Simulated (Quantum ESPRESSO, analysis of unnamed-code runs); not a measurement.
## V_O (site 1) in TaAlO4 (C2/m): configuration coordinates (+1/0) (Quantum ESPRESSO)

The cell holds 47 atoms: 8 Ta, 8 Al and 31 O. Its edges and angles: a = 7.429 Å, b = 11.817 Å, c = 12.639 Å, α = 35.2°, β = 95.8°, γ = 78.5°. It derives from TaAlO4. Nearest the centre at fractional (0.404, 0.462, 0.596): Al10 at 1.72 Å, Ta6 at 1.81 Å, Ta3 at 2.22 Å, O30 at 2.48 Å, O45 at 2.52 Å, O37 at 2.64 Å, O20 at 2.79 Å, O17 at 2.80 Å.

* method: Quantum ESPRESSO plane-wave DFT, LDA, GBRV 1.5 LDA potentials; relaxation of all atoms of a defect supercell at fixed charge in a uniform background (and 2 further levels or steps)
* program: Quantum ESPRESSO 7.5 and analysis of the unnamed code runs 0.2.0
* settings of one run: cutoff 612.256 eV, 165 bands, valence Al: 3.0, O: 6.0, Ta: 13.0 e, potential kinds Al: us, O: us, Ta: us, LDA form PZ81
* cost: 10 runs, 27 min in all on 4 MPI ranks of Arm Neoverse V2, shared host (the runs of this entry)
* notes: The program’s warnings: negative rho. These are differences at fixed charge from uncorrected cell energies; ions beyond the cell can’t answer, so in an ionic host they are too small. No level is placed here, since that needs the host’s edges and a correction. Limits: one start from small random displacements, which can miss a deeper distorted minimum; one cell of 47 atoms at the zone centre, images 7.4 Å apart; that one point can miss the host’s band edges, so a level near an edge may be bound by the sampling alone; LDA makes the gap too small and tends to spread out bound carriers; no spin–orbit coupling, which matters for the heavy atoms here.
* ΔQ: 2.71 amu½ Å
* relaxation energy of charge plus 1: 0.72 eV
* relaxation energy of charge 0: 0.61 eV
* Huang–Rhys factor of charge 0: 23.4

The change of charge moves the atoms by ΔQ = 2.71 amu½ Å, and the cell's lattice takes up 0.72 eV (charge +1) and 0.61 eV (charge 0). From the minimum of charge 0 to that of charge +1 the largest moves are about 0.26 Å, by Al10, 1.7 Å from the defect's centre.

[Hosts, paths, dates, database ids (printed as entryN), source tags and the programs' standing remarks are cut or masked in the printed files.]
